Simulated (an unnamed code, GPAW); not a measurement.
**Optical response of a layer of GeSe2 (model structure)**

Aim: how much light one layer of GeSe2 (model structure) absorbs, and at which energies. The cell was made here by substitution or stacking, whether or not such a phase is known. The cell is first relaxed with the unnamed code.

Calculated with GPAW 26.7.0; DFT, PBE, plane-wave PAW (GPAW data sets), scalar-relativistic, RPA, optical limit.

## 1. Set-up

The cell holds 3 atoms: 2 Se and 1 Ge. Cell: a = 3.639 Å, b = 3.639 Å, c = 29.636 Å, α = 90.0°, β = 90.0°, γ = 120.0°. All Sn replaced by Ge in a single layer of SnSe2. Vacuum lies along c. The height across the vacuum is the one that the program set for its solve, not the one typed.

## 2. Relaxation

The structure was built or cut out here, so it is relaxed before any spectrum is computed.

This step: DFT, PBE, plane-wave PAW, default files, scalar-relativistic, relaxation (unnamed code).

input.yaml

```yaml
crystal:
  lattice:
    - [3.63905251, 0.0, 0.0]
    - [-1.81952625, 3.15151191, 0.0]
    - [0.0, 0.0, 19.055728]
  atoms:
    - { symbol: Se, position: [0.33333333, 0.66666667, 0.42343883] }
    - { symbol: Se, position: [0.66666667, 0.33333333, 0.57656117] }
    - { symbol: Ge, position: [0.0, 0.0, 0.5] }
  periodic: [true, true, false]
kpoints:
  mp_grid: { grid: [7, 7, 1] }
scf:
  occupations: { method: fermi_dirac, width: 0.05 }
hamiltonian:
  xc: pbe
output:
  forces: true
  stress: true
relax:
  f_tol: 0.02
  max_steps: 50
  cell: {}
```

The run is started by

```bash
> dft run input.yaml --threads 1 --pin off --max-ram 4096MiB --backend cpu --events-out ev --progress --plain --runs-dir out
```

Numbers of over 12 decimals in the logs are rounded to 6 here.

The program printed:

```text
Warning: crystal.periodic: the lattice vector that does not repeat stood 0.000° off the slab's normal, 19.056 Å along it as the deck builds it. The run solves the slab on a vector along the normal, 29.636 Å long, with every atom where it was (on the deck's vector they left 16.14 Å outside them, and the widest stretch free of ions among them is 1.46 Å). A fractional position that the run reports is one of the run's ce [...]
crystal.periodic: the lattice vector that does not repeat stood 0.000° off the slab's normal, 19.056 Å along it as the deck builds it. The run solves the slab on a vector along the normal, 29.636 Å long, with every atom where it was (on the deck's vector they left 16.14 Å outside them, and the widest stretch free of ions among them is 1.46 Å). A fractional position that the run reports is one of the run's cell, which [...]
Engine: dft, aarch64-unknown-linux-gnu
Pseudopotentials: kind: paw
Pseudopotential: Se, paw, valence charge 16, recommended cutoff 420 eV (normal), Se.paw
Pseudopotential: Ge, paw, valence charge 14, recommended cutoff 420 eV (normal), Ge.paw
Functional definition: PBE
  parameter kappa = 0.804
  parameter beta = 0.066725
  exchange = pbe_x(kappa = kappa, mu = beta*pi^2/3)
  correlation = pbe_c(beta = beta)
Crystal: 3 atoms, lattice volume = 339.878 Å³
Basis set: ecut = 420 eV, 6543 PW (Γ), exchange–correlation on 50×50×400 points (8 copies of the dense FFT grid, shifted against one another)
Bands: 28, of which v1, the nominal top of the filled ones, is band 23 counted from 1 (22 counted from 0)
Symmetry: 12 space group operations
Space group: P-3m1 (ITA 164), of the structure as read, at distance tolerance 7.0e-5 Å
k-points: 8 of 49
Non-local potential: Se, projectors of the file, l = 0: 2, l = 1: 2, l = 2: 3, l = 3: 1
Non-local potential: Ge, projectors of the file, l = 0: 2, l = 1: 2, l = 2: 3, l = 3: 1
PAW form: soft (Blöchl's): semilocal exchange-correlation on the pseudo side does not see the compensation charge
PAW one-centre angular grid: Se, 590 points (default); XC on 64 Gauss nodes
PAW one-centre angular grid: Ge, 590 points (default); XC on 64 Gauss nodes
Initial density: superposition of atomic densities (neutral atoms: chi_scale 0, normalization atom), corrected by the library's trained network
Initial wavefunctions: pseudopotential atomic-orbital guess
Functional: x = pbe(κ = 0.804, μ = 0.219515), c = pbe(β = 0.066725)
SCF iter   1: F=—  HF=-15233.481977 eV  |F-HF|=—  |Δ(HF+E_count)|=         —  Δρ=1.10e-3  dr2=1.57e-2  ethr=1.77e-3  ⟨swp⟩=12.0  Hψ=1336  notcnv=0
preconditioner: auto → LDOS  [insulator: Δε(μ)=0.219 eV  Ē_g=10.082 eV  σ=0.050 eV  W_gap=0.80  n_scr=18 (ndim 8)  ℏωp=8.1 eV  f_vac=0.776  D(μ)=0.90/eV (n_scr^D=6)  ε∞_Penn≈1.6  β→1.0]
SCF iter   2: F=—  HF=-15233.484439 eV  |F-HF|=—  |Δ(HF+E_count)|=   2.46e-3  Δρ=1.08e-3  dr2=1.89e-2  ethr=3.41e-5  ⟨swp⟩=4.2  Hψ=663  notcnv=0  defer=3
SCF iter   3: F=—  HF=-15233.479692 eV  |F-HF|=—  |Δ(HF+E_count)|=   4.75e-3  Δρ=1.48e-4  dr2=8.61e-5  ethr=3.41e-5  ⟨swp⟩=2.4  Hψ=307  notcnv=0  defer=3
SCF iter   4: F=—  HF=-15233.479658 eV  |F-HF|=—  |Δ(HF+E_count)|=   3.38e-5  Δρ=2.63e-5  dr2=3.10e-6  ethr=1.87e-7  ⟨swp⟩=3.5  Hψ=514  notcnv=0  defer=3
SCF iter   5: F=—  HF=-15233.479659 eV  |F-HF|=—  |Δ(HF+E_count)|=   3.82e-7  Δρ=1.26e-5  dr2=5.57e-7  ethr=6.73e-9  ⟨swp⟩=3.0  Hψ=464  notcnv=0  defer=3
SCF iter   6: F=-15233.479658 eV  HF=-15233.479658 eV  |F-HF|=2.47e-8  |Δ(HF+E_count)|=   7.07e-7  Δρ=2.54e-6  dr2=3.94e-8  ethr=2.17e-10  ⟨swp⟩=4.9  Hψ=1180  notcnv=0
SCF 1 converged in 6 iterations: F = -15233.479658 eV  dr2 = 3.94e-8
  greatest PAW one-centre occupation: 1.000 electrons in one spin orbital (limit 2), on the Se atom at site 1 (counted from 0), in its partial waves of l = 2
relax step   1: F+E_penalty+E_count = -15233.47965786 eV  Δ(F+E_penalty+E_count) = +0.000e0 eV  max|allowed force component| = 5.886e-1 eV/Å  Δτ_max = 0.0000 Å  P = +0.571 N/m  Ω = 339.878 Å³  fix = [c, alpha, beta]  reactions: c +0.000 N/m  (6 SCF iters, dr2 threshold 1.00e-7 eV, accepted)
Crystal: 3 atoms, lattice volume = 330.334 Å³
Basis set: ecut = 420 eV, 6321 PW (Γ), exchange–correlation on 50×50×400 points (8 copies of the dense FFT grid, shifted against one another)
Initial density: handed on by an earlier stage of this run
Initial wavefunctions: those handed on with the density
iter 1 solved again at ethr=7.40e-5 eV; its pass at ethr=3.10e-3 eV (dr2=3.40e-2 eV) is discarded
SCF iter   1: F=—  HF=-15233.479583 eV  |F-HF|=—  |Δ(HF+E_count)|=         —  Δρ=3.32e-3  dr2=3.49e-2  ethr=7.40e-5  ⟨swp⟩=2.5  Hψ=1352  notcnv=0
preconditioner: auto → LDOS  [metal: Δε(μ)=0.054 eV  Ē_g=9.778 eV  σ=0.050 eV  W_gap=0.25  n_scr=18 (ndim 8)  ℏωp=8.2 eV  f_vac=0.765  D(μ)=2.00/eV (n_scr^D=8)  β→1.0]
SCF iter   2: F=—  HF=-15233.473610 eV  |F-HF|=—  |Δ(HF+E_count)|=   5.97e-3  Δρ=1.27e-3  dr2=9.89e-3  ethr=7.40e-5  ⟨swp⟩=4.0  Hψ=519  notcnv=0
SCF iter   3: F=—  HF=-15233.471835 eV  |F-HF|=—  |Δ(HF+E_count)|=   1.77e-3  Δρ=3.69e-4  dr2=1.14e-3  ethr=2.15e-5  ⟨swp⟩=2.9  Hψ=450  notcnv=0
SCF iter   4: F=—  HF=-15233.471673 eV  |F-HF|=—  |Δ(HF+E_count)|=   1.62e-4  Δρ=8.40e-5  dr2=3.18e-5  ethr=2.47e-6  ⟨swp⟩=4.0  Hψ=502  notcnv=0
SCF iter   5: F=—  HF=-15233.471651 eV  |F-HF|=—  |Δ(HF+E_count)|=   2.22e-5  Δρ=2.46e-5  dr2=2.56e-6  ethr=6.91e-8  ⟨swp⟩=3.2  Hψ=364  notcnv=0
SCF iter   6: F=—  HF=-15233.471652 eV  |F-HF|=—  |Δ(HF+E_count)|=   1.30e-6  Δρ=8.59e-6  dr2=3.09e-7  ethr=6.52e-10  ⟨swp⟩=7.1  Hψ=1016  notcnv=0
SCF iter   7: F=-15233.471652 eV  HF=-15233.471652 eV  |F-HF|=4.37e-8  |Δ(HF+E_count)|=   8.26e-8  Δρ=1.71e-6  dr2=7.38e-9  ethr=6.52e-10  ⟨swp⟩=5.0  Hψ=783  notcnv=0
SCF 2 converged in 7 iterations: F = -15233.471652 eV  dr2 = 7.38e-9
relax step   2: F+E_penalty+E_count = -15233.47165232 eV  Δ(F+E_penalty+E_count) = +8.006e-3 eV  max|allowed force component| = 5.471e-1 eV/Å  Δτ_max = 0.1412 Å  P = -0.032 N/m  Ω = 330.334 Å³  energy of the carried Pulay correction = +2.470e-4 eV  fix = [c, alpha, beta]  (7 SCF iters, dr2 threshold 3.00e-7 eV, rejected (line search))
Crystal: 3 atoms, lattice volume = 336.150 Å³
Basis set: ecut = 420 eV, 6447 PW (Γ), exchange–correlation on 50×50×400 points (8 copies of the dense FFT grid, shifted against one another)
iter 1 solved again at ethr=2.18e-5 eV; its pass at ethr=3.10e-3 eV (dr2=1.00e-2 eV) is discarded
SCF iter   1: F=—  HF=-15233.515752 eV  |F-HF|=—  |Δ(HF+E_count)|=         —  Δρ=1.64e-3  dr2=8.13e-3  ethr=2.18e-5  ⟨swp⟩=2.8  Hψ=1340  notcnv=0
preconditioner: auto → LDOS  [metal: Δε(μ)=0.035 eV  Ē_g=9.926 eV  σ=0.050 eV  W_gap=0.17  n_scr=18 (ndim 8)  ℏωp=8.1 eV  f_vac=0.772  D(μ)=2.48/eV (n_scr^D=10)  β→1.0]
SCF iter   2: F=—  HF=-15233.514224 eV  |F-HF|=—  |Δ(HF+E_count)|=   1.53e-3  Δρ=5.36e-4  dr2=1.19e-3  ethr=1.77e-5  ⟨swp⟩=3.4  Hψ=490  notcnv=0
SCF iter   3: F=—  HF=-15233.514164 eV  |F-HF|=—  |Δ(HF+E_count)|=   6.02e-5  Δρ=1.76e-4  dr2=1.82e-4  ethr=2.59e-6  ⟨swp⟩=3.0  Hψ=478  notcnv=0
SCF iter   4: F=—  HF=-15233.514152 eV  |F-HF|=—  |Δ(HF+E_count)|=   1.15e-5  Δρ=5.37e-5  dr2=1.44e-5  ethr=3.96e-7  ⟨swp⟩=3.0  Hψ=475  notcnv=0
SCF iter   5: F=—  HF=-15233.514129 eV  |F-HF|=—  |Δ(HF+E_count)|=   2.34e-5  Δρ=1.87e-5  dr2=1.65e-6  ethr=3.13e-8  ⟨swp⟩=3.2  Hψ=410  notcnv=0
SCF iter   6: F=—  HF=-15233.514112 eV  |F-HF|=—  |Δ(HF+E_count)|=   1.71e-5  Δρ=3.16e-6  dr2=4.80e-8  ethr=3.60e-9  ⟨swp⟩=3.1  Hψ=375  notcnv=0
SCF iter   7: F=—  HF=-15233.514112 eV  |F-HF|=—  |Δ(HF+E_count)|=   4.38e-8  Δρ=9.02e-7  dr2=2.80e-9  ethr=1.04e-10  ⟨swp⟩=3.6  Hψ=495  notcnv=0
SCF iter   8: F=—  HF=-15233.514112 eV  |F-HF|=—  |Δ(HF+E_count)|=   4.76e-9  Δρ=1.94e-7  dr2=1.47e-10  ethr=6.08e-12  ⟨swp⟩=3.1  Hψ=469  notcnv=0
SCF iter   9: F=—  HF=-15233.514112 eV  |F-HF|=—  |Δ(HF+E_count)|=   1.50e-9  Δρ=7.49e-8  dr2=1.51e-11  ethr=1.00e-12  ⟨swp⟩=9.5  Hψ=1296  notcnv=0
SCF iter  10: F=-15233.514112 eV  HF=-15233.514112 eV  |F-HF|=5.46e-12  |Δ(HF+E_count)|=  3.11e-10  Δρ=1.76e-8  dr2=1.20e-12  ethr=1.00e-12  ⟨swp⟩=7.6  Hψ=1091  notcnv=0
SCF 3 converged in 10 iterations: F = -15233.514112 eV  dr2 = 1.20e-12
relax step   3: F+E_penalty+E_count = -15233.51411171 eV  Δ(F+E_penalty+E_count) = -3.445e-2 eV  max|allowed force component| = 4.687e-2 eV/Å  Δτ_max = 0.0702 Å  P = +0.034 N/m  Ω = 336.150 Å³  energy of the carried Pulay correction = +9.564e-5 eV  fix = [c, alpha, beta]  reactions: c +0.000 N/m  (10 SCF iters, accepted)
[...]
relax step   4: F+E_penalty+E_count = -15233.51443139 eV  Δ(F+E_penalty+E_count) = -3.197e-4 eV  max|allowed force component| = 2.931e-3 eV/Å  Δτ_max = 0.0060 Å  P = +0.025 N/m  Ω = 336.788 Å³  energy of the carried Pulay correction = +7.922e-5 eV  fix = [c, alpha, beta]  reactions: c +0.000 N/m  (4 SCF iters, dr2 threshold 1.37e-7 eV, accepted)
Initial wavefunctions: pseudopotential atomic-orbital guess (no wavefunctions were taken with the density)
iter 1 solved again at ethr=7.76e-7 eV; its pass at ethr=3.10e-3 eV (dr2=3.57e-4 eV) is discarded
SCF iter   1: F=—  HF=-15233.514403 eV  |F-HF|=—  |Δ(HF+E_count)|=         —  Δρ=5.46e-6  dr2=1.06e-7  ethr=7.76e-7  ⟨swp⟩=5.2  Hψ=1996  notcnv=0
eigensolver tolerance schedule: the retry pair's looser diagonalisation over-reported the residual by 3380.57 of it (diagonalisation noise at 5.51 of the residual, at the tolerance the schedule requests for it); recorded, not acted on — ethr = c·dr2/N_el stays at c = 1.0e-1
preconditioner: auto → LDOS  [metal: Δε(μ)=0.050 eV  Ē_g=9.930 eV  σ=0.050 eV  W_gap=0.24  n_scr=18 (ndim 8)  ℏωp=8.1 eV  f_vac=0.772  D(μ)=2.39/eV (n_scr^D=10)  β→1.0]
SCF iter   2: F=—  HF=-15233.514358 eV  |F-HF|=—  |Δ(HF+E_count)|=   4.48e-5  Δρ=4.15e-6  dr2=4.20e-8  ethr=2.29e-10  ⟨swp⟩=4.9  Hψ=654  notcnv=0
SCF iter   3: F=—  HF=-15233.514358 eV  |F-HF|=—  |Δ(HF+E_count)|=   4.02e-9  Δρ=1.34e-6  dr2=7.40e-9  ethr=9.13e-11  ⟨swp⟩=2.4  Hψ=333  notcnv=0
SCF iter   4: F=—  HF=-15233.514358 eV  |F-HF|=—  |Δ(HF+E_count)|=   4.93e-9  Δρ=5.70e-7  dr2=1.25e-9  ethr=1.61e-11  ⟨swp⟩=3.0  Hψ=369  notcnv=0
SCF iter   5: F=—  HF=-15233.514358 eV  |F-HF|=—  |Δ(HF+E_count)|=   2.45e-9  Δρ=1.73e-7  dr2=7.32e-11  ethr=2.72e-12  ⟨swp⟩=2.8  Hψ=357  notcnv=0
SCF iter   6: F=-15233.514358 eV  HF=-15233.514358 eV  |F-HF|=4.00e-11  |Δ(HF+E_count)|=  5.17e-10  Δρ=3.55e-8  dr2=7.89e-12  ethr=1.00e-12  ⟨swp⟩=8.9  Hψ=1257  notcnv=0
SCF 5 converged in 6 iterations: F = -15233.514358 eV  dr2 = 7.89e-12
relax step   5: F+E_penalty+E_count = -15233.51435807 eV  Δ(F+E_penalty+E_count) = +7.332e-5 eV  max|allowed force component| = 2.857e-3 eV/Å  Δτ_max = 0.0000 Å  P = +0.024 N/m  Ω = 336.788 Å³  fix = [c, alpha, beta]  reactions: c +0.000 N/m  stress off target by 2.39e-2 N/m on what of the cell is left free  SCF on the basis re-selected at this cell (its energy is not comparable with the rows above)  (6 SCF iters)
basis re-selected at this cell: Δ(F+E_penalty+E_count) = +7.332e-5 eV, ΔP = -0.001 N/m vs the last step (what re-selecting the basis moved, of the pressure what is left beyond the Pulay correction that the steps carried, after the strain that the cell walked since its last selection, with what the two solves' SCF thresholds leave and, on support functions, any second-order correction that the steps lacked; it is no m [...]
SCF converged after 6 iterations
Free energy (F): -15233.514358 eV
Harris-Foulkes:  -15233.514358 eV  (|F-HF|=4.00e-11)
Internal energy: -15233.497033 eV  (E = F + TS)
E sigma→0 (E₀):  -15233.505696 eV
Entropy (-TS):   -0.017325 eV (-5.775 meV/atom)
Fermi energy:    -5.589936 eV
--- Per-component energies (eV) ---
  E_band       = -1537.351421
  E_kinetic    = 346.851964
  E_local      = -105590.795559  (includes V_loc(G=0)·N_el)
  E_nonlocal   = -771.781027
  E_hartree    = 52307.510693
  E_xc         = -282.780700
  E_vxc        = -259.412270  (∫ρ·V_xc dr)
  E_paw        = -5843.818375  (= ΣΔE_a)
  E_vpaw       = 122.764742  (= ΣTr[D̂ρ^β])
  E_aug_tail   = -0.000845  (compensation charges beyond the density's cutoff)
  E_ewald      = 44601.316814
  E_smearing   = -0.017325  (= −TS)
  E_closure    = 0.000000  (closes the sum)
  Σ components = -15233.514358   (vs F -15233.514358, Δ=0.00e0)
--- Forces (eV/Å), atoms counted from 1 ---
  atom   1  Se     0.00000000     0.00000000     0.00285722
  atom   2  Se    -0.00000000    -0.00000000    -0.00285722
  atom   3  Ge     0.00000000    -0.00000000     0.00000000
  max |Σ_I F_I| component: 4.63e-18 eV/Å
--- 2D stress c σ (N/m, compression-positive) ---
        0.023903      -0.000000       0.000000
       -0.000000       0.023903      -0.000000
        0.000000      -0.000000       0.000000
  P = ½ c Tr σ = 0.0239 N/m
--- Relaxed structure (4 steps of the walk, 3 accepted, 1 SCFs on fresh bases) ---
  F+E_penalty+E_count = -15233.51435807 eV   max|allowed force component| = 2.857e-3 eV/Å   (the final SCF, on the basis selected at the relaxed cell)
  cell:  # Å, volume = 336.7876 Å³
    - [3.622472, -2.873598705716592e-9, 0]
    - [-1.811236, 3.137153, 0]
    - [0, 0, 29.635715]
  atoms:
    - { symbol: Se, position: [0.333333, 0.666667, 0.270104] }
    - { symbol: Se, position: [0.666667, 0.333333, 0.372895] }
    - { symbol: Ge, position: [0, 0, 0.321499] }
```

Elapsed: 27 s, on 1 thread of Arm Neoverse V1, shared host; peak memory 0.5 GiB.

With the open boundary the program solves in a cell lengthened to 29.6 Å along the normal; volumes below are of that cell.

Step by step:

```csv
step,energy less that of the first step (eV),largest force component (eV/Å),volume (Å³)
1,0.0000,0.5886,339.88
2,0.0080,0.5471,330.33
3,-0.0345,0.0469,336.15
4,-0.0348,0.0029,336.79
5*,-0.0347,0.0029,336.79
```

Relaxation steps marked * repeat the geometry before them on a plane-wave basis chosen anew for their cell, so energy and pressure can jump there. Relaxation step 2 was tried and not accepted.

Forces are held to the 12 operations that the run works with; a distortion that breaks them can't arise in this run.

```csv
cell as run,before,after,change
a (Å),3.639,3.622,-0.5 %
b (Å),3.639,3.622,-0.5 %
```

The atoms that moved most (Å, along periodic axes as changes of fractional coordinates times the final cell, across vacuum about the mean position):

```csv
atom,dx,dy,dz,length
Se1,0.000,0.000,-0.064,0.064
Se2,0.000,0.000,0.064,0.064
```

The relaxed structure:

```xyz
3
Lattice="3.6225 0.0000 0.0000 -1.8112 3.1372 0.0000 0.0000 0.0000 29.6357" Properties=species:S:1:pos:R:3
Se    0.0000    2.0914    8.0047
Se    1.8112    1.0457   11.0510
Ge    0.0000    0.0000    9.5279
```

The relaxation ends with a largest force component of 0.0029 eV/Å.

[end of part 1 of 2]

[Machine, clock and banner lines and Python warnings are left out of the logs.]

[Logs are printed without paths, hosts, clocks, repeated set-up lines and the standing remarks that a program may print on its own settings, such as how far it seeks lower states.]

[Hosts, paths, dates, database ids (printed as entryN), source tags and the programs' standing remarks are cut or masked in the printed files.]
